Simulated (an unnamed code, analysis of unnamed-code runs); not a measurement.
# Preparing SiO2 (P3_121) as a host crystal

Aim: the runs on the perfect crystal SiO2 (P3_121) that a defect calculation needs first.

Main program and level: unnamed code; plane-wave PAW DFT, LDA; relaxation of the host's cell and atoms, in the first sound run; inputs show where later runs differ.

## 1. The starting structure

It takes space group P3_121 (No. 152, trigonal). Conventional cell: a = 4.951 Å, b = 4.951 Å, c = 5.443 Å, α = 90.00°, β = 90.00°, γ = 120.00°. Nearest to Si lie 4 O at 1.62 Å. Nearest to O lie 2 Si at 1.62 Å. Farther neighbours and most contacts between anions are not listed.

## 2. Host cell relaxation

Lattice and positions are set free, within the symmetry that the program keeps.

File cell/input.yaml:

```yaml
crystal:
  lattice:
    - [4.9508194, 0.0, 0.0]
    - [-2.4754097, 4.2875354, 0.0]
    - [0.0, 0.0, 5.4429398]
  atoms:
    - { symbol: Si, position: [0.4707135, 0.0, 0.33333333] }
    - { symbol: Si, position: [0.0, 0.4707135, 0.66666667] }
    - { symbol: Si, position: [0.5292865, 0.5292865, 0.0] }
    - { symbol: O, position: [0.4126695, 0.2664252, 0.2141206] }
    - { symbol: O, position: [0.7335748, 0.1462443, 0.54745393] }
    - { symbol: O, position: [0.8537557, 0.5873305, 0.88078727] }
    - { symbol: O, position: [0.2664252, 0.4126695, 0.7858794] }
    - { symbol: O, position: [0.1462443, 0.7335748, 0.45254607] }
    - { symbol: O, position: [0.5873305, 0.8537557, 0.11921273] }
basis:
  ecutwfc: 420
  xc_grid: 2
hamiltonian:
  xc: lda
kpoints:
  mp_grid: { grid: [7, 7, 5] }
scf:
  occupations: { method: fixed }
  max_iter: 100
relax:
  f_tol: 0.005
  max_steps: 60
  cell: {}
output:
  forces: true
  stress: true
checkpoint:
  write: "../cell.run"
  compress: false
  write_wavefunctions: false
  write_every: 100000
```

Run with:

```console
$ dft run input.yaml --threads 4 --pin off --max-ram 7536MiB --backend cpu --events-out ev --progress --plain --runs-dir out
```

Numbers of over 12 decimals in the logs are rounded to 6 here.

Output:

```text
[... repeated set-up lines and file paths are left out, and long positions are rounded to six places ...]
Engine: dft, aarch64-unknown-linux-gnu
Pseudopotentials: kind: paw
Pseudopotential: Si, paw, valence charge 4, recommended cutoff 420 eV (normal), Si.paw
Pseudopotential: O, paw, valence charge 6, recommended cutoff 420 eV (normal), O.paw
Functional definition: SPW92
  exchange = slater_x
  correlation = pw_c
Crystal: 9 atoms, lattice volume = 115.536 Å³
Basis set: ecut = 420 eV, 2221 PW (Γ), exchange–correlation on 72×72×80 points (8 copies of the dense FFT grid, shifted against one another)
Bands: 33, of which v1, the nominal top of the filled ones, is band 24 counted from 1 (23 counted from 0)
Symmetry: 6 space group operations
Space group: P3121 (ITA 152), of the structure as read, at distance tolerance 4.9e-5 Å
k-points: 32 of 245 (time reversal used)
Non-local potential: Si, projectors of the file, l = 0: 2, l = 1: 2, l = 2: 2
Non-local potential: O, projectors of the file, l = 0: 2, l = 1: 2, l = 2: 1
PAW form: soft (Blöchl's): semilocal exchange-correlation on the pseudo side does not see the compensation charge
PAW frozen core: Si, regenerated for the run's functional, and the local potential with it (the file was generated under x = pbe(κ = 0.804, μ = 0.219515), c = pbe(β = 0.066725))
PAW frozen core: O, regenerated for the run's functional, and the local potential with it (the file was generated under x = pbe(κ = 0.804, μ = 0.219515), c = pbe(β = 0.066725))
PAW one-centre angular grid: Si, 110 points (default); XC on 64 Gauss nodes
PAW one-centre angular grid: O, 110 points (default); XC on 64 Gauss nodes
Initial density: superposition of atomic densities (neutral atoms: chi_scale 0, normalization atom), corrected by the library's trained network
Initial wavefunctions: pseudopotential atomic-orbital guess
Functional: x = slater, c = lda
SCF iter   1: F=—  HF=-5168.172760 eV  |F-HF|=—  |Δ(HF+E_count)|=         —  Δρ=1.40e-2  dr2=2.03e-1  ethr=1.77e-3  ⟨swp⟩=5.0  Hψ=4826  notcnv=0  defer=198
preconditioner: auto → Resta (q_TF=auto, 2.357 Å⁻¹)  ε∞=3.1  [insulator: Δε(μ)=5.445 eV  Ē_g=16.381 eV  n_scr=22 (ndim 8)  ℏωp=23.9 eV  f_vac=0.118  ε∞_Penn≈3.1]
SCF iter   2: F=—  HF=-5168.115282 eV  |F-HF|=—  |Δ(HF+E_count)|=   5.75e-2  Δρ=3.70e-3  dr2=5.74e-3  ethr=4.23e-4  ⟨swp⟩=2.0  Hψ=1871  notcnv=0  defer=223
SCF iter   3: F=—  HF=-5168.113794 eV  |F-HF|=—  |Δ(HF+E_count)|=   1.49e-3  Δρ=1.70e-3  dr2=2.14e-3  ethr=1.20e-5  ⟨swp⟩=2.0  Hψ=1619  notcnv=0  defer=191
automatic band count: iteration 3 solves 32 bands in place of 33: the levels show a gap, and the empty bands left out lie too high to hold charge; the band table lists the bands solved (type scf.n_extra_bands for more)
SCF iter   4: F=—  HF=-5168.113221 eV  |F-HF|=—  |Δ(HF+E_count)|=   5.73e-4  Δρ=1.58e-4  dr2=3.66e-5  ethr=4.47e-6  ⟨swp⟩=3.0  Hψ=1618  notcnv=0  defer=191
SCF iter   5: F=—  HF=-5168.113235 eV  |F-HF|=—  |Δ(HF+E_count)|=   1.44e-5  Δρ=2.73e-5  dr2=7.32e-7  ethr=7.63e-8  ⟨swp⟩=2.5  Hψ=1761  notcnv=0  defer=121
SCF iter   6: F=-5168.113235 eV  HF=-5168.113235 eV  |F-HF|=3.17e-8  |Δ(HF+E_count)|=   4.66e-7  Δρ=5.25e-6  dr2=2.59e-8  ethr=2.08e-10  ⟨swp⟩=4.5  Hψ=3502  notcnv=0
SCF 1 converged in 6 iterations: F = -5168.113235 eV  dr2 = 2.59e-8
  greatest PAW one-centre occupation: 0.856 electrons in one spin orbital (limit 2), on the O atom at site 6 (counted from 0), in its partial waves of l = 0
relax step   1: F+E_penalty+E_count = -5168.11323549 eV  Δ(F+E_penalty+E_count) = +0.000e0 eV  max|allowed force component| = 2.018e-1 eV/Å  Δτ_max = 0.0000 Å  P = -4.469 GPa  Ω = 115.536 Å³  (6 SCF iters, dr2 threshold 1.00e-7 eV, accepted)
[... the SCF cycles and remarks between the steps are left out from here to the last step ...]
relax step   2: F+E_penalty+E_count = -5168.14896902 eV  Δ(F+E_penalty+E_count) = -3.573e-2 eV  max|allowed force component| = 1.088e-1 eV/Å  Δτ_max = 0.0043 Å  P = -2.331 GPa  Ω = 114.059 Å³  energy of the carried Pulay correction = +7.578e-3 eV  (5 SCF iters, dr2 threshold 9.00e-7 eV, accepted)
relax step   3: F+E_penalty+E_count = -5168.16845008 eV  Δ(F+E_penalty+E_count) = -1.948e-2 eV  max|allowed force component| = 3.037e-2 eV/Å  Δτ_max = 0.0065 Å  P = +0.140 GPa  Ω = 112.384 Å³  energy of the carried Pulay correction = +1.628e-2 eV  (5 SCF iters, dr2 threshold 9.00e-7 eV, accepted)
relax step   4: F+E_penalty+E_count = -5168.17679136 eV  Δ(F+E_penalty+E_count) = -8.341e-3 eV  max|allowed force component| = 1.178e-2 eV/Å  Δτ_max = 0.0268 Å  P = +0.019 GPa  Ω = 111.392 Å³  energy of the carried Pulay correction = +2.150e-2 eV  (6 SCF iters, dr2 threshold 1.28e-7 eV, accepted)
relax step   5: F+E_penalty+E_count = -5168.17919563 eV  Δ(F+E_penalty+E_count) = -2.404e-3 eV  max|allowed force component| = 3.991e-3 eV/Å  Δτ_max = 0.0102 Å  P = -0.003 GPa  Ω = 111.008 Å³  energy of the carried Pulay correction = +2.354e-2 eV  (6 SCF iters, dr2 threshold 3.64e-8 eV, accepted)
relax step   6: F+E_penalty+E_count = -5168.16003596 eV  Δ(F+E_penalty+E_count) = +1.916e-2 eV  max|allowed force component| = 4.190e-3 eV/Å  Δτ_max = 0.0000 Å  P = -0.304 GPa  Ω = 111.008 Å³  stress off target by 3.24e-1 GPa  SCF on the basis re-selected at this cell (its energy is not comparable with the rows above)  (5 SCF iters)
relax step   7: F+E_penalty+E_count = -5168.16516778 eV  Δ(F+E_penalty+E_count) = -5.132e-3 eV  max|allowed force component| = 9.612e-3 eV/Å  Δτ_max = 0.0144 Å  P = +0.002 GPa  Ω = 110.187 Å³  energy of the carried Pulay correction = +4.289e-3 eV  (5 SCF iters, dr2 threshold 2.62e-7 eV, accepted)
relax step   8: F+E_penalty+E_count = -5168.16548139 eV  Δ(F+E_penalty+E_count) = -3.136e-4 eV  max|allowed force component| = 1.100e-3 eV/Å  Δτ_max = 0.0012 Å  P = -0.003 GPa  Ω = 110.128 Å³  energy of the carried Pulay correction = +4.589e-3 eV  (5 SCF iters, dr2 threshold 5.77e-9 eV, accepted)
iter 1 solved again at ethr=4.76e-8 eV; its pass at ethr=3.10e-3 eV (dr2=2.29e-5 eV) is discarded
SCF iter   1: F=—  HF=-5168.160700 eV  |F-HF|=—  |Δ(HF+E_count)|=         —  Δρ=8.62e-5  dr2=1.18e-6  ethr=4.76e-8  ⟨swp⟩=3.3  Hψ=7662  notcnv=0  defer=223
SCF iter   2: F=—  HF=-5168.160699 eV  |F-HF|=—  |Δ(HF+E_count)|=   5.12e-7  Δρ=3.99e-5  dr2=2.74e-7  ethr=2.46e-9  ⟨swp⟩=2.0  Hψ=1541  notcnv=0  defer=211
SCF iter   3: F=—  HF=-5168.160699 eV  |F-HF|=—  |Δ(HF+E_count)|=   4.23e-8  Δρ=1.24e-5  dr2=2.15e-8  ethr=5.71e-10  ⟨swp⟩=2.0  Hψ=1522  notcnv=0  defer=211
SCF iter   4: F=—  HF=-5168.160699 eV  |F-HF|=—  |Δ(HF+E_count)|=   3.69e-9  Δρ=3.74e-7  dr2=1.01e-10  ethr=4.48e-11  ⟨swp⟩=3.1  Hψ=1692  notcnv=0  defer=211
SCF iter   5: F=-5168.160699 eV  HF=-5168.160699 eV  |F-HF|=2.73e-12  |Δ(HF+E_count)|=    0.00e0  Δρ=4.53e-8  dr2=3.26e-12  ethr=1.00e-12  ⟨swp⟩=4.0  Hψ=3477  notcnv=0
SCF 9 converged in 5 iterations: F = -5168.160699 eV  dr2 = 3.26e-12
relax step   9: F+E_penalty+E_count = -5168.16069908 eV  Δ(F+E_penalty+E_count) = +4.782e-3 eV  max|allowed force component| = 1.089e-3 eV/Å  Δτ_max = 0.0000 Å  P = -0.040 GPa  Ω = 110.128 Å³  stress off target by 4.06e-2 GPa  SCF on the basis re-selected at this cell (its energy is not comparable with the rows above)  (5 SCF iters)
basis re-selected at this cell: Δ(F+E_penalty+E_count) = +4.782e-3 eV, ΔP = -0.037 GPa vs the last step (what re-selecting the basis moved, of the pressure what is left beyond the Pulay correction that the steps carried, after the strain that the cell walked [...]
SCF converged after 5 iterations
Free energy (F): -5168.160699 eV
Harris-Foulkes:  -5168.160699 eV  (|F-HF|=2.73e-12)
Internal energy: -5168.160699 eV  (E = F + TS)
E sigma→0 (E₀):  -5168.160699 eV
Fermi energy:    2.449193 eV
--- Per-component energies (eV) ---
  E_band       = -206.385474
  E_kinetic    = 1202.355745
  E_local      = -2884.405738  (includes V_loc(G=0)·N_el)
  E_nonlocal   = 376.812381
  E_hartree    = 1021.462028
  E_xc         = -602.898268
  E_vxc        = -705.597077  (∫ρ·V_xc dr)
  E_paw        = -2349.119418  (= ΣΔE_a)
  E_vpaw       = -238.490749  (= ΣTr[D̂ρ^β])
  E_aug_tail   = 0.015934  (compensation charges beyond the density's cutoff)
  E_ewald      = -1933.217885
  E_core_change = 0.834521  (= ΣΔE_core)
  E_smearing   = -0.000000  (= −TS)
  E_closure    = 0.000000  (closes the sum)
  Σ components = -5168.160699   (vs F -5168.160699, Δ=0.00e0)
--- Forces (eV/Å), atoms counted from 1 ---
  atom   1  Si     0.00108908     0.00000000     0.00000000
  atom   2  Si    -0.00054454     0.00094317     0.00000000
  atom   3  Si    -0.00054454    -0.00094317    -0.00000000
  atom   4  O     -0.00060532     0.00027382    -0.00051202
  atom   5  O      0.00006552    -0.00066113    -0.00051202
  atom   6  O      0.00053979     0.00038731    -0.00051202
  atom   7  O      0.00053979    -0.00038731     0.00051202
  atom   8  O     -0.00060532    -0.00027382     0.00051202
  atom   9  O      0.00006552     0.00066113     0.00051202
  max |Σ_I F_I| component: 1.25e-16 eV/Å
--- Stress (GPa, compression-positive) ---
       -0.040193       0.000000      -0.000000
        0.000000      -0.040193      -0.000000
       -0.000000      -0.000000      -0.040605
  P = ⅓ Tr σ = -0.0403 GPa (-0.403 kbar)
--- Relaxed structure (7 steps of the walk, 7 accepted, 2 SCFs on fresh bases) ---
  F+E_penalty+E_count = -5168.16069908 eV   max|allowed force component| = 1.089e-3 eV/Å   (the final SCF, on the basis selected at the relaxed cell)
  cell:  # Å, volume = 110.1285 Å³
    - [4.867879, 0, -1.9548439612646233e-17]
    - [-2.433939, 4.215706, 9.774219806323116e-18]
    - [-2.1491589780610586e-17, 0, 5.366481]
  atoms:
    - { symbol: Si, position: [0.464912, 0, 0.333333] }
    - { symbol: Si, position: [-1.913457088515491e-16, 0.464912, 0.666667] }
    - { symbol: Si, position: [0.535088, 0.535088, 3.65932534478455e-19] }
    - { symbol: O, position: [0.411247, 0.275851, 0.220981] }
    - { symbol: O, position: [0.724149, 0.135395, 0.554314] }
    - { symbol: O, position: [0.864605, 0.588753, 0.887647] }
    - { symbol: O, position: [0.275851, 0.411247, 0.779019] }
    - { symbol: O, position: [0.135395, 0.724149, 0.445686] }
    - { symbol: O, position: [0.588753, 0.864605, 0.112353] }
```

It took 16 s on 4 threads of Arm Neoverse V2, shared host; peak memory 0.39 GiB; 62 s of CPU time.

Relaxation path:

```
step  energy less that of the first step (eV)  largest force component (eV/Å)  pressure (GPa)  volume (Å³)
   1                                   0.0000                          0.2018           -4.47       115.54
   2                                  -0.0357                          0.1088           -2.33       114.06
   3                                  -0.0552                          0.0304            0.14       112.38
   4                                  -0.0636                          0.0118            0.02       111.39
   5                                  -0.0660                          0.0040            0.00       111.01
   6                                  -0.0468                          0.0042           -0.30       111.01
   7                                  -0.0519                          0.0096            0.00       110.19
   8                                  -0.0522                          0.0011            0.00       110.13
  9*                                  -0.0475                          0.0011           -0.04       110.13
```

Relaxation steps marked * repeat the geometry before them on a plane-wave basis chosen anew for their cell, so energy and pressure can jump there. The log counts 2 steps on a newly chosen plane-wave basis, not all of them marked here; energy and pressure can jump at such steps.

Forces are held to the 6 operations that the run works with; a distortion that breaks them can't arise in this run.

```
conventional cell, symmetrised  before  after  change
                         a (Å)   4.951  4.868  -1.7 %
                         b (Å)   4.951  4.868  -1.7 %
                         c (Å)   5.443  5.366  -1.4 %
              volume (Å³/atom)   12.84  12.24  -4.7 %
```

The atoms that moved most (Å, as changes of fractional coordinates times the final cell):

```
atom      dx      dy      dz  length
  O8  -0.030  -0.040  -0.037   0.062
  O5  -0.019  -0.046   0.037   0.062
  O4  -0.030   0.040   0.037   0.062
  O7   0.049  -0.006  -0.037   0.062
  O9  -0.019   0.046  -0.037   0.062
  O6   0.049   0.006   0.037   0.062
 Si2   0.014  -0.024   0.000   0.028
 Si1  -0.028   0.000   0.000   0.028
```

Numbers from this step:

| Item | Value |
| --- | --- |
| pressure | -0.04033 GPa |

The relaxation ends with a largest force component of 0.0011 eV/Å and a pressure of -0.04 GPa.

## 3. Primitive cell on a dense mesh

A dense mesh gives the host's converged energy, against which the supercell's sampling is tested.

This step: plane-wave PAW DFT, LDA; single point of the host's primitive cell on a dense mesh (unnamed code).

File dense/input.yaml:

```yaml
crystal:
  lattice:
    - [4.8678785493, 0.0, 0.0]
    - [-2.4339392746, 4.2157064862, 0.0]
    - [0.0, 0.0, 5.3664807811]
  atoms:
    - { symbol: Si, position: [0.464911656, 0.0, 0.3333333333] }
    - { symbol: Si, position: [0.0, 0.464911656, 0.6666666667] }
    - { symbol: Si, position: [0.535088344, 0.535088344, 0.0] }
    - { symbol: O, position: [0.4112468858, 0.2758514542, 0.2209807776] }
    - { symbol: O, position: [0.7241485458, 0.1353954316, 0.554314111] }
    - { symbol: O, position: [0.8646045684, 0.5887531142, 0.8876474443] }
    - { symbol: O, position: [0.2758514542, 0.4112468858, 0.7790192224] }
    - { symbol: O, position: [0.1353954316, 0.7241485458, 0.445685889] }
    - { symbol: O, position: [0.5887531142, 0.8646045684, 0.1123525557] }
basis:
  ecutwfc: 420
  xc_grid: 2
hamiltonian:
  xc: lda
kpoints:
  mp_grid: { grid: [7, 7, 5] }
scf:
  occupations: { method: fermi_dirac, width: 0.01 }
  max_iter: 80
```

Output:

```text
[...]
Crystal: 9 atoms, lattice volume = 110.128 Å³
Basis set: ecut = 420 eV, 2171 PW (Γ), exchange–correlation on 72×72×72 points (8 copies of the dense FFT grid, shifted against one another)
Bands: 33, of which v1, the nominal top of the filled ones, is band 24 counted from 1 (23 counted from 0)
Symmetry: 6 space group operations
[...]
k-points: 32 of 245 (time reversal used)
[...]
SCF iter   1: F=—  HF=-5168.215914 eV  |F-HF|=—  |Δ(HF+E_count)|=         —  Δρ=1.38e-2  dr2=1.88e-1  ethr=1.77e-3  ⟨swp⟩=7.2  Hψ=5578  notcnv=0
[...]
SCF iter   6: F=-5168.160699 eV  HF=-5168.160699 eV  |F-HF|=2.95e-8  |Δ(HF+E_count)|=   2.40e-7  Δρ=4.99e-6  dr2=2.61e-8  ethr=2.29e-10  ⟨swp⟩=2.3  Hψ=1932  notcnv=0
SCF 1 converged in 6 iterations: F = -5168.160699 eV  dr2 = 2.61e-8
[...]
SCF converged after 6 iterations
Free energy (F): -5168.160699 eV
[...]
Internal energy: -5168.160699 eV  (E = F + TS)
E sigma→0 (E₀):  -5168.160699 eV
Fermi energy:    5.375326 eV
[...]
```

Wall time 1.8 s (4 threads); peak memory 0.34 GiB.

The column dr2 measures how far the density is from self-consistency, as an energy; F and HF (Harris–Foulkes) agree once it is small.

(Part 1 of 3 ends here.)

[Logs are printed without paths, hosts, clocks, repeated set-up lines and the standing remarks that a program may print on its own settings, such as how far it seeks lower states.]

[Hosts, paths, dates, database ids (printed as entryN), source tags and the programs' standing remarks are cut or masked in the printed files.]

[Runs of the host that timed out are not shown.]

[For some hosts the program warned that the k-mesh of the response run may be too coarse for force constants and the static dielectric constant; such warnings are not always shown.]
